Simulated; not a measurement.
**Sensitivity of the G0W0 gap of SiO2 (Ima2)**

A base run on SiO2 (Ima2), then changed inputs.

Program: an electronic-structure code. Level of theory: G0W0 on LDA, plane waves, PAW; PAW set soft_1. Results are calculated unless marked as measured.

## (1) Set-up

Symmetry: Ima2, No. 46, orthorhombic system. The conventional cell has a = 10.217 Å, b = 7.958 Å, c = 4.957 Å, α = 90.00°, β = 90.00°, γ = 90.00°. Nearest to Si lie 4 O at 1.61 to 1.62 Å. Nearest to O lie 2 Si at 1.62 Å. O has 2 Si at 1.61 Å nearest. Farther neighbours and most contacts between anions are not listed.

The cell and positions come from the Crystallography Open Database and are kept as given unless a step says otherwise.

## (2) The base run: 4×4×4 mesh, 471 empty bands, screening to 102 eV, plasmon pole, PAW set soft_1 files

G0W0 replaces the xc potential by the self-energy, built once from these orbitals. Only a window of levels is corrected, while the sums run over the empty bands that the input names. This step takes PAW set soft_1 files.

input.yaml reads:

```yaml
crystal:
  lattice:
    - [-5.1085, 3.97895, 2.47825]
    - [5.1085, -3.97895, 2.47825]
    - [5.1085, 3.97895, -2.47825]
  atoms:
    - { symbol: Si, position: [0.8566, 0.60183, 0.45843] }
    - { symbol: Si, position: [0.1434, 0.39817, 0.54157] }
    - { symbol: Si, position: [0.8566, 0.89817, 0.75477] }
    - { symbol: Si, position: [0.1434, 0.10183, 0.24523] }
    - { symbol: O, position: [0.87536, 0.7641, 0.26992] }
    - { symbol: O, position: [0.49418, 0.60544, 0.73008] }
    - { symbol: O, position: [0.87536, 0.10544, 0.61126] }
    - { symbol: O, position: [0.49418, 0.2641, 0.38874] }
    - { symbol: O, position: [0.9661, 0.79157, 0.67453] }
    - { symbol: O, position: [0.11704, 0.29157, 0.32547] }
    - { symbol: O, position: [0.09431, 0.59431, 0.5] }
    - { symbol: O, position: [0.09431, 0.09431, 0.0] }
kpoints:
  mp_grid: { grid: [4, 4, 4] }
hamiltonian:
  xc: lda
  pseudopotentials: { kind: paw, paw: { folder: soft_1 }, xc_functional: pbe }
scf:
  occupations: { method: fixed }
gw:
  n_empty_bands: 471
  ecut_chi: 102
  qp_bands: [v4, c4]
  qp_kpoints: band_edges
  screening: { model: godby_needs }
```

On the command line:

```bash
$ dft run input.yaml --threads 3 --pin off --max-ram 92160MiB --backend cuda --events-out ev --progress --plain --runs-dir out --devices 1 --max-vram 13GiB
```

Numbers of over 12 decimals in the logs are rounded to 6 here.

Output:

```text
GPUs: using 1 of 1 available (devices: 1).
Engine: dft, x86_64-unknown-linux-gnu
Pseudopotentials: kind: paw
Pseudopotential: Si, paw, valence charge 4, recommended cutoff 420 eV (normal), soft_1/Si.paw
Pseudopotential: O, paw, valence charge 6, recommended cutoff 420 eV (normal), soft_1/O.paw
Functional definition: SPW92
  exchange = slater_x
  correlation = pw_c
device memory: the entry about to start is reckoned to put 3.7 GiB on a device that reports 37.8 GiB free (of which the cap on the GPU budget leaves the run 13.0 GiB)
GPU FFT provider: cuFFT
GPU libraries: cuBLAS 13.8.2, cuFFT 12.4.0, cuSOLVER 12.3.4
Crystal: 12 atoms, lattice volume = 201.496 Å³
Basis set: ecut = 420 eV, 3965 PW (Γ)
Bands: 44, of which v1, the nominal top of the filled ones, is band 32 counted from 1 (31 counted from 0)
Symmetry: 4 space group operations
Space group: Ima2 (ITA 46), of the structure as read, at distance tolerance 5.9e-5 Å
k-points: 18 of 64 (time reversal used)
Non-local potential: Si, projectors of the file, l = 0: 2, l = 1: 2, l = 2: 1
Non-local potential: O, projectors of the file, l = 0: 2, l = 1: 2, l = 2: 1
PAW form: soft (Blöchl's): semilocal exchange-correlation on the pseudo side does not see the compensation charge
PAW frozen core: Si, regenerated for the run's functional, and the local potential with it (the file was generated under x = pbe(κ = 0.804, μ = 0.219515), c = pbe(β = 0.066725))
PAW frozen core: O, regenerated for the run's functional, and the local potential with it (the file was generated under x = pbe(κ = 0.804, μ = 0.219515), c = pbe(β = 0.066725))
PAW one-centre angular grid: Si, 110 points (default); XC on 64 Gauss nodes
PAW one-centre angular grid: O, 110 points (default); XC on 64 Gauss nodes
Initial density: superposition of atomic densities (chi_scale 0.1, normalization cell, long waves kept (reshape's long-wave potential 0.04 eV rms))
Initial wavefunctions: pseudopotential atomic-orbital guess
GPU buffer pool allocated for 110592 grid points (all kernels)
GPU transforms: local potential and band sums: pruned to the plane-wave sphere, on 48×48×48
Functional: x = slater, c = lda
SCF iter   1: F=—  HF=-6896.831460 eV  |F-HF|=—  |Δ(HF+E_count)|=         —  Δρ=1.08e-1  dr2=2.11e1  ethr=3.10e-3  ⟨swp⟩=4.9  Hψ=3246  notcnv=0  defer=148
preconditioner: auto → Resta (q_TF=auto, 2.254 Å⁻¹)  ε∞=2.4  [insulator: Δε(μ)=7.283 eV  Ē_g=17.664 eV  n_scr=44 (ndim 8)  ℏωp=20.9 eV  f_vac=0.247  ε∞_Penn≈2.4]
SCF iter   2: F=—  HF=-6890.914782 eV  |F-HF|=—  |Δ(HF+E_count)|=    5.92e0  Δρ=3.93e-2  dr2=1.25e0  ethr=3.10e-3  ⟨swp⟩=3.9  Hψ=2175  notcnv=0  defer=152
SCF iter   3: F=—  HF=-6890.623517 eV  |F-HF|=—  |Δ(HF+E_count)|=   2.91e-1  Δρ=1.73e-2  dr2=3.70e-1  ethr=1.95e-3  ⟨swp⟩=3.0  Hψ=1188  notcnv=0  defer=172
[...]
NSCF: frozen V_eff on 1 k-points
SCF converged after 10 iterations
Free energy (F): -6890.542976 eV
Harris-Foulkes:  -6890.542976 eV  (|F-HF|=8.23e-9)
Internal energy: -6890.542976 eV  (E = F + TS)
E sigma→0 (E₀):  -6890.542976 eV
Fermi energy:    -0.399585 eV
--- Per-component energies (eV) ---
  E_band       = -459.170943
  E_kinetic    = 1543.949096
  E_local      = -5680.254351  (includes V_loc(G=0)·N_el)
  E_nonlocal   = 527.863614
  E_hartree    = 2222.404762
  E_xc         = -789.611689
  E_vxc        = -919.862545  (∫ρ·V_xc dr)
  E_paw        = -3163.713032  (= ΣΔE_a)
  E_vpaw       = -375.684095  (= ΣTr[D̂ρ^β])
  E_aug_tail   = 0.006818  (compensation charges beyond the density's cutoff)
  E_ewald      = -1552.300889
  E_core_change = 1.112695  (= ΣΔE_core)
  E_smearing   = -0.000000  (= −TS)
  E_closure    = -0.000000  (closes the sum)
  Σ components = -6890.542976   (vs F -6890.542976, Δ=0.00e0)
--- Band table (eV; the first three rows and the last of 18) ---
  k-point 0: bands = [... 28 lower, -1.2637, -1.1095, -0.8448, -0.6832, 5.2285, 8.6747, 8.6933, 8.7502, ... 8 higher]
  k-point 1: bands = [... 28 lower, -1.2822, -1.0408, -0.8134, -0.6249, 5.5983, 7.8210, 8.6565, 8.7221, ... 8 higher]
  k-point 2: bands = [... 28 lower, -1.1184, -1.1121, -0.7222, -0.5875, 6.2869, 6.9121, 8.5869, 8.6902, ... 8 higher]
  k-point 17: bands = [... 28 lower, -1.3955, -0.9810, -0.5105, -0.4875, 7.0862, 7.1689, 7.8616, 8.0395, ... 8 higher]
--- G₀W₀: ω_p = 20.9273 eV, 64 q-points, 471 empty bands' worth ---
  eigenvalues of the whole cell's RPA ε∞ on this k-mesh (on a slab, of 1 + 4πα/V) = 1.9764, 2.0360, 2.0744; static W/v taken at q = 0 is 0.491199
  GN-PPA: 4239174/14246875 pairs with Re ω̃² < 0 across q-mesh
  bands read: the sum over 503 bands ends inside a degenerate multiplet in 2 slots, whose members it reads at an even weight; the widest, k=7: bands 503 to 504 (counted from 1) at 1/2 each
  gw.qp_kpoints: band_edges: 18 of 18 stored k-points solved, in 1 pass; an edge of the gap read off the rows below is read off those points alone
    ik  band        ε_KS         Σx   Σc(E_QP)       V_xc       Z   E_QP_lin       E_QP  E_QP is
     0    29     -1.2637   -26.0569     4.2606   -20.0979  0.8106    -2.9804    -2.9620  root
     0    30     -1.1095   -26.0577     4.1848   -20.2117  0.8121    -2.7879    -2.7706  root
     0    31     -0.8448   -26.5283     4.2008   -20.7179  0.8121    -2.4699    -2.4543  root
     0    32     -0.6832   -26.2659     4.1818   -20.4691  0.8119    -2.3142    -2.2981  root
     0    33      5.2285    -6.2643    -2.9443   -10.7038  0.8814     6.7324     6.7237  root
     0    34      8.6747    -5.4006    -3.3136   -10.5791  0.8693    10.5553    10.5396  root
     0    35      8.6933    -5.8934    -3.1937   -10.8336  0.8806    10.4529    10.4397  root
     0    36      8.7502    -8.7380    -3.7439   -14.7399  0.8565    11.0324    11.0080  root
[...]
17    33      7.0862    -7.9279    -3.2990   -13.1166  0.8668     8.9916     8.9759  root
    17    34      7.1689    -7.0701    -3.0873   -11.9223  0.8703     8.9472     8.9338  root
    17    35      7.8616    -4.7100    -2.5935    -8.6928  0.8875     9.2587     9.2510  root
    17    36      8.0395    -7.7468    -3.2751   -12.9888  0.8644    10.0241    10.0064  root
```

Elapsed: 2.4 min, on 1 × NVIDIA H100 80GB HBM3 (shared by 6 runs) with 3 threads of AMD EPYC 7R13 (Zen 3), shared host; peak memory 4.1 GiB.

The column dr2 measures how far the density is from self-consistency, as an energy; F and HF (Harris–Foulkes) agree once it is small.

Numbers from this step:

| Item | Value |
| --- | --- |
| bands summed | 503 |
| plasmon-pole fit frequency | 20.93 eV |
| RPA ε∞ on this mesh (eigenvalues) | 1.976, 2.036, 2.074 |
| plane waves in the screening matrix | 483 |
| q-points in the mesh | 64 |
| G0W0 gap on the mesh | 8.687 eV |
| k of the valence top | 0, -0.5, -0.5 |
| k of the conduction bottom | 0, 0, 0 |
| starting gap on the mesh | 5.628 eV |
| Z at the valence top | 0.8120 |
| Z at the conduction bottom | 0.8814 |
| least direct G0W0 gap on the computed points | 9.022 eV |

The gap on the mesh goes from 5.63 eV to 8.69 eV, a correction of +3.06 eV. Between the two edge states, bare exchange in place of the xc potential would open the gap by 10.20 eV, and correlation takes back 7.14 eV.

## (3) Variant: plasmon pole at a typed frequency

Edit input.yaml of step 2 so:

```diff
@@ -26,4 +26,4 @@
 gw:
-  n_empty_bands: 471
-  ecut_chi: 102
+  n_empty_bands: 457
+  ecut_chi: 100
   qp_bands: [v4, c4]
@@ -31 +31,2 @@
   screening: { model: godby_needs }
+  plasmon_pole_fit_frequency: 25
```

Output:

```text
GPUs: using 1 of 1 available (devices: 1).
[...]
GPU FFT provider: cuFFT
GPU libraries: cuBLAS 13.8.2, cuFFT 12.4.0, cuSOLVER 12.3.4
Crystal: 12 atoms, lattice volume = 201.496 Å³
Basis set: ecut = 420 eV, 3965 PW (Γ)
Bands: 44, of which v1, the nominal top of the filled ones, is band 32 counted from 1 (31 counted from 0)
Symmetry: 4 space group operations
[...]
k-points: 18 of 64 (time reversal used)
[...]
GPU buffer pool allocated for 110592 grid points (all kernels)
[...]
SCF iter   1: F=—  HF=-6896.831460 eV  |F-HF|=—  |Δ(HF+E_count)|=         —  Δρ=1.08e-1  dr2=2.11e1  ethr=3.10e-3  ⟨swp⟩=4.9  Hψ=3246  notcnv=0  defer=148
[...]
SCF iter  10: F=-6890.542976 eV  HF=-6890.542976 eV  |F-HF|=8.23e-9  |Δ(HF+E_count)|=   1.98e-8  Δρ=3.17e-6  dr2=1.64e-8  ethr=1.56e-10  ⟨swp⟩=4.1  Hψ=2402  notcnv=0
SCF 1 converged in 10 iterations: F = -6890.542976 eV  dr2 = 1.64e-8
[...]
NSCF: frozen V_eff on 18 k-points
[...]
G₀W₀ screening: q 1/18
[... further progress lines ...]
[...]
SCF converged after 10 iterations
Free energy (F): -6890.542976 eV
[...]
Internal energy: -6890.542976 eV  (E = F + TS)
E sigma→0 (E₀):  -6890.542976 eV
Fermi energy:    -0.399585 eV
[...]
--- Band table (eV; the first three rows and the last of 18) ---
  k-point 0: bands = [... 28 lower, -1.2637, -1.1095, -0.8448, -0.6832, 5.2285, 8.6747, 8.6933, 8.7502, ... 8 higher]
  k-point 1: bands = [... 28 lower, -1.2822, -1.0408, -0.8134, -0.6249, 5.5983, 7.8210, 8.6565, 8.7221, ... 8 higher]
  k-point 2: bands = [... 28 lower, -1.1184, -1.1121, -0.7222, -0.5875, 6.2869, 6.9121, 8.5869, 8.6902, ... 8 higher]
  k-point 17: bands = [... 28 lower, -1.3955, -0.9810, -0.5105, -0.4875, 7.0862, 7.1689, 7.8616, 8.0395, ... 8 higher]
--- G₀W₀: ω_p = 25.0000 eV, 64 q-points, 457 empty bands' worth ---
[...]
GN-PPA: 3772582/13445625 pairs with Re ω̃² < 0 across q-mesh
[...]
0    29     -1.2637   -26.0569     4.2455   -20.0979  0.8143    -2.9948    -2.9772  root
     0    30     -1.1095   -26.0577     4.1723   -20.2117  0.8157    -2.7997    -2.7830  root
     0    31     -0.8448   -26.5283     4.1892   -20.7179  0.8158    -2.4810    -2.4660  root
     0    32     -0.6832   -26.2659     4.1706   -20.4691  0.8154    -2.3249    -2.3093  root
     0    33      5.2285    -6.2643    -2.9489   -10.7038  0.8836     6.7273     6.7190  root
     0    34      8.6747    -5.4006    -3.3139   -10.5791  0.8718    10.5543    10.5393  root
     0    35      8.6933    -5.8934    -3.1933   -10.8336  0.8825    10.4519    10.4401  root
     0    36      8.7502    -8.7380    -3.7384   -14.7399  0.8596    11.0376    11.0136  root
[...]
17    33      7.0862    -7.9279    -3.2984   -13.1166  0.8695     8.9914     8.9765  root
    17    34      7.1689    -7.0701    -3.0869   -11.9223  0.8727     8.9469     8.9342  root
    17    35      7.8616    -4.7100    -2.5927    -8.6928  0.8899     9.2590     9.2517  root
    17    36      8.0395    -7.7468    -3.2725   -12.9888  0.8670    10.0257    10.0090  root
```

The job ended after 2 min (1 × NVIDIA H100 80GB HBM3 (shared by 6 runs) with 3 threads; peak memory 3.9 GiB; 4.5 min of CPU time).

The G0W0 gap on the mesh is 8.692 eV.

Against the base:

| setting | base | variant |
| --- | --- | --- |
| empty bands | 471 | 457 |
| screening cutoff (eV) | 102 | 100 |
| plasmon pole fit frequency | - | 25 |

| quantity | variant | base |
| --- | --- | --- |
| starting gap on the mesh | 5.628 | 5.628 |
| G0W0 gap on the mesh | 8.692 | 8.687 |
| least direct G0W0 gap on the computed points | 9.028 | 9.022 |
| Z at the valence top | 0.815 | 0.812 |
| Z at the conduction bottom | 0.884 | 0.881 |

## (4) What came out

```json
{
  "base": "8.69 eV, 2.4 min",
  "plasmon pole at a typed frequency": "8.69 eV, 2 min"
}
```

In words: Plasmon pole at a typed frequency: the gap moves by +0.01 eV. The variant differs from the base in empty bands, screening cutoff and plasmon pole fit frequency together, so the change can't be laid to one of them. All runs here use a coarse mesh and modest cutoffs; they test settings and are not final values.

[Paths, hosts, dates, memory and timing lines, banners, echoed tables and standing remarks are left out of the program output.]

[Logs are printed without paths, hosts, clocks, repeated set-up lines and the standing remarks that a program may print on its own settings, such as how far it seeks lower states.]

[Runs of the session that timed out or met a known fault of the program may be left out.]

[Cells called generated may have been cut or substituted from an entry of the Crystallography Open Database or the Materials Project.]

[Hosts, paths, dates, database ids (printed as entryN), source tags and the programs' standing remarks are cut or masked in the printed files.]
